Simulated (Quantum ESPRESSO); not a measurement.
# MgB2 (P6/mmm): functionals and potentials for phonons

How much do the vibrations of MgB2 (P6/mmm) move from one level of theory to another?

Main program and level: Quantum ESPRESSO 7.5; DFT LDA, scalar-relativistic, plane waves, PseudoDojo norm-conserving pseudopotentials.

**Measured values to reproduce.**

“Electronic structure of single-crystalline MgxAl1-xB2 probed by x-ray diffraction multipole refinements and polarization-dependent x-ray absorption spectroscopy” (2012, arxiv:1208.1684) reports for MgB2, hexagonal AlB2-type, by single-crystal x-ray diffraction (crystal grown from 11B powder in Mg flux, 300 K): lattice constant a 3.085 ± 0.001 Å; lattice constant c 3.522 ± 0.001 Å.

For MgB2, hexagonal AlB2-type (undoped polycrystal, direct reaction of elements, 1-2 micron grains), “Effect of Al doping on the optical phonon spectrum in Mg(1-x)Al(x)B(2)” (2001, arxiv:cond-mat/0106356) gives, by micro-Raman, 632.8 nm: Raman mode (E2g in-plane boron stretching (nu2), damped harmonic oscillator fit) 605 ± 10 cm⁻¹ [Peak frequency from a damped harmonic oscillator fit after modelling a large background …].

This is a report of a sequence of runs, with most program output left out.

### 1. Starting point

The structure is hexagonal, space group P6/mmm (No. 191). The conventional cell has a = 3.085 Å, b = 3.085 Å, c = 3.523 Å, α = 90.00°, β = 90.00°, γ = 120.00°. Nearest to Mg lie 12 B at 2.51 Å. Nearest to B lie 3 B at 1.78 Å and 6 Mg at 2.51 Å. Farther neighbours are not listed.

As a file:

```
CELL_PARAMETERS angstrom
3.08500 0.00000 0.00000
-1.54250 2.67169 0.00000
0.00000 0.00000 3.52300
ATOMIC_POSITIONS crystal
Mg 0.00000 0.00000 0.00000
B 0.33333 0.66667 0.50000
B 0.66667 0.33333 0.50000
```

### 2. A probe with smearing

Before anything dear is run, a loose run with smearing shows whether this is a metal and how far the cell is from rest.

probe.in reads:

```
 &control
    calculation='scf',
    prefix='x',
    outdir='./tmp',
    pseudo_dir='./pseudo',
    tprnfor=.true.,
    tstress=.true.,
    verbosity='high',
 /
 &system
    ibrav=4,
    celldm(1)=5.82980509,
    celldm(3)=1.14197731,
    nat=3,
    ntyp=2,
    ecutwfc=84.0,
    occupations='smearing',
    smearing='gaussian',
    degauss=0.01,
 /
 &electrons
    conv_thr=1.0d-07,
    mixing_beta=0.7,
    electron_maxstep=100,
 /
ATOMIC_SPECIES
 Mg     24.3050  Mg.upf
 B      10.8100  B.upf
ATOMIC_POSITIONS crystal
 Mg     0.000000000   0.000000000   0.000000000
 B      0.333333333   0.666666667   0.500000000
 B      0.666666667   0.333333333   0.500000000
K_POINTS automatic
 6 6 6 0 0 0
```

Command:

```
> OMP_NUM_THREADS=1 mpirun -n 4 pw.x -nk 4 -in probe.in > probe.out
```

Wall time 3.5 s (4 MPI ranks of Intel Xeon at 2.70GHz, shared host).

Read from the output:

```yaml
volume_per_atom: 9.679 Å³
pressure: -7.284 GPa
gap_on_the_k_mesh: 0 eV
```

No gap opens on this mesh, so smearing is kept; the start stands at -7.3 GPa.

### 3. Relaxing the cell and atoms

The relaxation runs at a cutoff a fifth above that of the response, since stress converges more slowly with the basis than frequencies do. Forces and stress are brought to rest with tight thresholds.

relax.in reads:

```
 &control
    calculation='vc-relax',
    prefix='x',
    outdir='./tmp',
    pseudo_dir='./pseudo',
    tprnfor=.true.,
    tstress=.true.,
    forc_conv_thr=2.0d-05,
    etot_conv_thr=1.0d-07,
    nstep=40,
 /
 &system
    ibrav=4,
    celldm(1)=5.82980509,
    celldm(3)=1.14197731,
    nat=3,
    ntyp=2,
    ecutwfc=101,
    occupations='smearing',
    smearing='mv',
    degauss=0.02,
 /
 &electrons
    conv_thr=1.0d-11,
    mixing_beta=0.7,
    electron_maxstep=100,
 /
 &ions
 /
 &cell
    press_conv_thr=0.2,
 /
ATOMIC_SPECIES
 Mg     24.3050  Mg.upf
 B      10.8100  B.upf
ATOMIC_POSITIONS crystal
 Mg     0.000000000   0.000000000   0.000000000
 B      0.333333333   0.666666667   0.500000000
 B      0.666666667   0.333333333   0.500000000
K_POINTS automatic
 15 15 10 0 0 0
```

Command:

```
> OMP_NUM_THREADS=1 mpirun -n 4 pw.x -nk 4 -in relax.in > relax.out
```

Wall time 2.2 min (4 MPI ranks).

The steps of the relaxation:

```csv
step,energy less that of the first step (eV),largest force (eV/Å),pressure (GPa),volume (Å³)
1,0.0000,0.0000,-7.38,29.04
2,-0.0315,0.0000,-1.64,27.96
3,-0.0332,0.0000,0.02,27.66
4,-0.0334,0.0000,0.06,27.64
5,-0.0334,0.0000,0.01,27.63
6,-0.0334,0.0000,0.00,27.63
7,-0.0334,0.0000,0.00,27.63
```

```csv
"conventional cell, symmetrised",before,after,change
a (Å),3.085,3.035,-1.6 %
b (Å),3.085,3.035,-1.6 %
c (Å),3.523,3.463,-1.7 %
volume (Å³/atom),9.68,9.21,-4.8 %
```

The relaxed structure:

```
Mg B
1.0
     3.03550    0.00000    0.00000
    -1.51775    2.62882    0.00000
     0.00000    0.00000    3.46282
Mg B
1 2
Direct
  0.00000 0.00000 0.00000
  0.33333 0.66667 0.50000
  0.66667 0.33333 0.50000
```

The last row of the table of steps is pw.x's closing run on a basis chosen anew for the final cell, so its energy can jump.

Numbers from this step:

* volume per atom: 9.211 Å³
* pressure: -0.002 GPa

The volume changes by -4.8 % from the cell with which this run began.

### 4. Ground state

Perturbation theory inherits every error of the wavefunctions, so the threshold is set near the limit of the arithmetic. Smearing stays on, as the first look found no gap above 0.3 eV.

scf.in reads:

```
 &control
    calculation='scf',
    prefix='x',
    outdir='./tmp',
    pseudo_dir='./pseudo',
    tprnfor=.true.,
    tstress=.true.,
 /
 &system
    ibrav=4,
    celldm(1)=5.7362607,
    celldm(3)=1.14077609,
    nat=3,
    ntyp=2,
    ecutwfc=84.0,
    occupations='smearing',
    smearing='mv',
    degauss=0.02,
 /
 &electrons
    conv_thr=1.0d-12,
    mixing_beta=0.7,
    electron_maxstep=100,
 /
ATOMIC_SPECIES
 Mg     24.3050  Mg.upf
 B      10.8100  B.upf
ATOMIC_POSITIONS crystal
 Mg     0.000000000   0.000000000   0.000000000
 B      0.333333333   0.666666667   0.500000000
 B      0.666666667   0.333333333   0.500000000
K_POINTS automatic
 15 15 10 0 0 0
```

Command:

```
> OMP_NUM_THREADS=1 mpirun -n 4 pw.x -nk 4 -in scf.in > scf.out
```

Run time: 24 s. Hardware: 4 MPI ranks; 96 s of CPU time.

Numbers from this step:

| Item | Value |
| --- | --- |
| pressure | -0.03233 GPa |

The cell stands at -0.032 GPa, close enough for phonons.

### 5. Linear response at Γ

At q = 0 one unit cell holds all displacements; symmetry groups them into irreducible representations that are solved one by one. With smeared occupations no response to a homogeneous field can be asked.

ph.in reads:

```
phonons
 &inputph
    prefix='x',
    outdir='./tmp',
    fildyn='g.dyn',
    tr2_ph=1.0d-18,
    alpha_mix(1)=0.4,
    nmix_ph=8,
 /
0.000000000000 0.000000000000 0.000000000000
```

Command:

```
> OMP_NUM_THREADS=1 mpirun -n 4 ph.x -nk 4 -in ph.in > ph.out
```

Elapsed: 5.7 min, on 4 MPI ranks; 23 min of CPU time.

Read from the output:

```
largest acoustic frequency at the zone centre before the sum rule : 13.7 cm⁻¹
highest optical zone-centre mode (no LO-TO term)                  : 706.8 cm⁻¹
lowest optical zone-centre mode                                   : 346.1 cm⁻¹
```

The acoustic modes at Γ come out as far as 13.7 cm⁻¹ from zero, where they should vanish, a sizeable error of basis and grid.

### 6. Modes with the sum rule

A rigid shift of the crystal must cost nothing, but grids and finite bases break this; the acoustic sum rule is imposed before the matrix is diagonalised again.

dynmat.in reads:

```
 &input
    fildyn='g.dyn',
    asr='crystal',
    fileig='dynmat.eig',
 /
```

Command:

```
> dynmat.x -in dynmat.in > dynmat.out
```

The job ended after 0.67 s (1 thread).

Unit eigenvectors of the mass-weighted matrix after the sum rule; no LO-TO term. The modes at Γ (shares of kinetic energy by element, %):

```csv
mode,frequency (cm⁻¹),symmetry,Mg %,B %
1,0.0,acoustic,53,47
2,0.0,acoustic,53,47
3,0.0,acoustic,53,47
4,346.2,E1u,47,53
5,346.2,E1u,47,53
6,416.3,A2u,47,53
7,601.7,E2g,0,100
8,601.7,E2g,0,100
9,706.8,B1g,0,100
```

Displacements in mode 4 (346.2 cm⁻¹), the largest set to 1:
```
Mg1  0.89  0.41  0.00
B2  -1.00 -0.46  0.00
B3  -1.00 -0.46  0.00
```

Displacements in mode 9 (706.8 cm⁻¹), the largest set to 1:
```
Mg1  0.00  0.00  0.00
B2   0.00  0.00  1.00
B3   0.00  0.00 -1.00
```

The rule moves no optical mode by more than 0.3 cm⁻¹.

### 7. Relaxation, PBE, PseudoDojo NC

Each level has its own equilibrium cell, and frequencies belong to that cell.

The potential files change with the level, under the same file names as before.

This step: DFT PBE, scalar-relativistic, plane waves, PseudoDojo norm-conserving pseudopotentials (Quantum ESPRESSO 7.5).

relax.in, as its differences from that of step 3:

```diff
@@ -13,4 +13,4 @@
     ibrav=4,
-    celldm(1)=5.82980509,
-    celldm(3)=1.14197731,
+    celldm(1)=5.7362607,
+    celldm(3)=1.14077609,
     nat=3,
```

Command:

```
> OMP_NUM_THREADS=1 mpirun -n 4 pw.x -nk 4 -in relax.in > relax.out
```

The job ended after 2.1 min (4 MPI ranks; 8.4 min of CPU time).

The steps of the relaxation:

```csv
step,energy less that of the first step (eV),largest force (eV/Å),pressure (GPa),volume (Å³)
1,0.0000,0.0000,6.94,27.63
2,-0.0241,0.0000,1.05,28.62
3,-0.0255,0.0000,0.08,28.83
4,-0.0259,0.0000,-0.12,28.90
5,-0.0259,0.0000,-0.04,28.89
6,-0.0259,0.0000,0.00,28.88
7,-0.0260,0.0000,0.00,28.88
```

```csv
"conventional cell, symmetrised",before,after,change
a (Å),3.035,3.073,+1.2 %
b (Å),3.035,3.073,+1.2 %
c (Å),3.463,3.532,+2.0 %
volume (Å³/atom),9.21,9.63,+4.5 %
```

Final coordinates:

```
Mg B
1.0
     3.07284    0.00000    0.00000
    -1.53642    2.66116    0.00000
     0.00000    0.00000    3.53198
Mg B
1 2
Cartesian
  0.0000 0.0000 0.0000
  0.0000 1.7741 1.7660
  1.5364 0.8871 1.7660
```

Read from the output:

* volume per atom: 9.627 Å³
* pressure: -0.001333 GPa

The volume changes by +4.5 % from the cell with which this run began.

### 8. Ground state, PBE, PseudoDojo NC

scf.in, as its differences from that of step 4:

```diff
@@ -10,4 +10,4 @@
     ibrav=4,
-    celldm(1)=5.7362607,
-    celldm(3)=1.14077609,
+    celldm(1)=5.80682602,
+    celldm(3)=1.14942018,
     nat=3,
```

Command:

```
> OMP_NUM_THREADS=1 mpirun -n 4 pw.x -nk 4 -in scf.in > scf.out
```

The job ended after 14 s (4 MPI ranks).

Numbers from this step:

```yaml
pressure: -0.01133 GPa
```

### 9. Zone-centre response, PBE, PseudoDojo NC

It starts from a fresh copy of the ground state of step 8.

ph.in is that of step 5.

Command:

```
> OMP_NUM_THREADS=1 mpirun -n 4 ph.x -nk 4 -in ph.in > ph.out
```

The job ended after 5.1 min (4 MPI ranks).

This step gave:

* largest acoustic frequency at the zone centre before the sum rule: 67.16 cm⁻¹
* highest optical zone-centre mode (no LO-TO term): 685.8 cm⁻¹
* lowest optical zone-centre mode: 335.4 cm⁻¹

The acoustic modes at Γ come out as far as 67.2 cm⁻¹ from zero, where they should vanish, a sizeable error of basis and grid.

### 10. Modes with the sum rule, PBE, PseudoDojo NC

dynmat.in is that of step 6.

Command:

```
> dynmat.x -in dynmat.in > dynmat.out
```

The job ended after 0.74 s (1 thread).

Numbers from this step:

| Item | Value |
| --- | --- |
| lowest optical zone-centre mode | 340.6 cm⁻¹ |

Unit eigenvectors of the mass-weighted matrix after the sum rule; no LO-TO term. The modes at Γ (shares of kinetic energy by element, %):

```csv
mode,frequency (cm⁻¹),symmetry,Mg %,B %
1,0.0,acoustic,53,47
2,0.0,acoustic,53,47
3,0.0,acoustic,53,47
4,340.6,E1u,47,53
5,340.6,E1u,47,53
6,409.0,A2u,47,53
7,571.7,E2g,0,100
8,571.7,E2g,0,100
9,685.8,B1g,0,100
```

With PBE and PseudoDojo NC the highest optical mode lies at 686 cm⁻¹, -3.0 % from the first level, in a cell 4.5 % larger.

### 11. Check by a frozen phonon, PBE, PseudoDojo NC

The atoms are moved along one mode, by 0.015 Å at most in any Cartesian component, and the restoring forces give its frequency without the response code: a check of the response kernel of this functional.

frozen.in reads:

```
 &control
    calculation='scf',
    prefix='x',
    outdir='./tmp',
    pseudo_dir='./pseudo',
    tprnfor=.true.,
 /
 &system
    ibrav=4,
    celldm(1)=5.80682602,
    celldm(3)=1.14942018,
    nat=3,
    ntyp=2,
    ecutwfc=84.0,
    occupations='smearing',
    smearing='mv',
    degauss=0.02,
 /
 &electrons
    conv_thr=1.0d-11,
    mixing_beta=0.7,
    electron_maxstep=100,
 /
ATOMIC_SPECIES
 Mg     24.3050  Mg.upf
 B      10.8100  B.upf
ATOMIC_POSITIONS crystal
 Mg     0.000000000   0.000000000   0.000000000
 B      0.333333333   0.666666667   0.504246904
 B      0.666666667   0.333333333   0.495753096
K_POINTS automatic
 15 15 10 0 0 0
```

Command:

```
> OMP_NUM_THREADS=1 mpirun -n 4 pw.x -nk 4 -in frozen.in > frozen.out
```

The job ended after 24 s (4 MPI ranks).

Numbers from this step:

```yaml
frequency_from_the_forces: 685.7 cm⁻¹
frequency_from_linear_response: 685.8 cm⁻¹
```

The forces give 685.7 cm⁻¹ against 685.8 cm⁻¹ from linear response after the sum rule.

### 12. Check by a frozen phonon, PBE, PseudoDojo NC

frozen.in, as its differences from that of step 11:

```diff
@@ -27,5 +27,5 @@
 ATOMIC_POSITIONS crystal
- Mg     0.000000000   0.000000000   0.000000000
- B      0.333333333   0.666666667   0.504246904
- B      0.666666667   0.333333333   0.495753096
+ Mg     0.005482776   0.002281001   0.000000000
+ B      0.327169705   0.664102366   0.500000000
+ B      0.660503039   0.330769033   0.500000000
 K_POINTS automatic
```

Elapsed: 67 s, on 4 MPI ranks.

Numbers from this step:

| Item | Value |
| --- | --- |
| frequency from the forces | 335.9 cm⁻¹ |
| frequency from linear response | 340.6 cm⁻¹ |

The forces give 335.9 cm⁻¹ against 340.6 cm⁻¹ from linear response after the sum rule and 335.4 cm⁻¹ before it; forces and raw response share the error of the grid, so this doesn't settle which value is nearer the converged one.

### 13. Relaxation, PBEsol, PseudoDojo NC

The potential files change with the level, under the same file names as before.

This step: DFT PBEsol, scalar-relativistic, plane waves, PseudoDojo norm-conserving pseudopotentials (Quantum ESPRESSO 7.5).

relax.in is that of step 7.

Command:

```
> OMP_NUM_THREADS=1 mpirun -n 4 pw.x -nk 4 -in relax.in > relax.out
```

Wall time 2 min (4 MPI ranks).

Step by step:

```csv
step,energy less that of the first step (eV),largest force (eV/Å),pressure (GPa),volume (Å³)
1,0.0000,0.0000,5.07,27.63
2,-0.0128,0.0000,0.71,28.35
3,-0.0133,0.0000,0.07,28.48
4,-0.0135,0.0000,-0.07,28.52
5,-0.0135,0.0000,-0.03,28.52
6,-0.0135,0.0000,0.00,28.52
7,-0.0135,0.0000,0.00,28.52
```

```csv
"conventional cell, symmetrised",before,after,change
a (Å),3.035,3.065,+1.0 %
b (Å),3.035,3.065,+1.0 %
c (Å),3.463,3.506,+1.3 %
volume (Å³/atom),9.21,9.51,+3.2 %
```

Final coordinates:

```xyz
3
Lattice="3.0646 0.0000 0.0000 -1.5323 2.6540 0.0000 0.0000 0.0000 3.5062" Properties=species:S:1:pos:R:3 pbc="T T T"
Mg    0.0000    0.0000    0.0000
B     0.0000    1.7694    1.7531
B     1.5323    0.8847    1.7531
```

Numbers from this step:

```
volume per atom : 9.506 Å³
pressure        : -0.001 GPa
```

The volume changes by +3.2 % from the cell with which this run began.

### 14. Self-consistent run for the response, PBEsol, PseudoDojo NC

scf.in, as its differences from that of step 8:

```diff
@@ -10,4 +10,4 @@
     ibrav=4,
-    celldm(1)=5.80682602,
-    celldm(3)=1.14942018,
+    celldm(1)=5.79130077,
+    celldm(3)=1.14408506,
     nat=3,
```

Command:

```
> OMP_NUM_THREADS=1 mpirun -n 4 pw.x -nk 4 -in scf.in > scf.out
```

The job ended after 17 s (4 MPI ranks).

Numbers from this step:

- pressure: -0.01433 GPa

### 15. Linear response at Γ, PBEsol, PseudoDojo NC

It starts from a fresh copy of the ground state of step 14.

ph.in is that of step 9.

Command:

```
> OMP_NUM_THREADS=1 mpirun -n 4 ph.x -nk 4 -in ph.in > ph.out
```

Run time: 4.1 min. Hardware: 4 MPI ranks; 16 min of CPU time.

Read from the output:

```
largest acoustic frequency at the zone centre before the sum rule : 33.21 cm⁻¹
highest optical zone-centre mode (no LO-TO term)                  : 688.6 cm⁻¹
lowest optical zone-centre mode                                   : 339.1 cm⁻¹
```

The acoustic modes at Γ come out as far as 33.2 cm⁻¹ from zero, where they should vanish, a sizeable error of basis and grid or of the response kernel of this functional.

[end of part 1 of 2]

[Host names and launcher messages were left out of these logs when they were recorded.]

[Logs are printed without paths, hosts, clocks, repeated set-up lines and the standing remarks that a program may print on its own settings, such as how far it seeks lower states.]

[Hosts, paths, dates, database ids (printed as entryN), source tags and the programs' standing remarks are cut or masked in the printed files.]
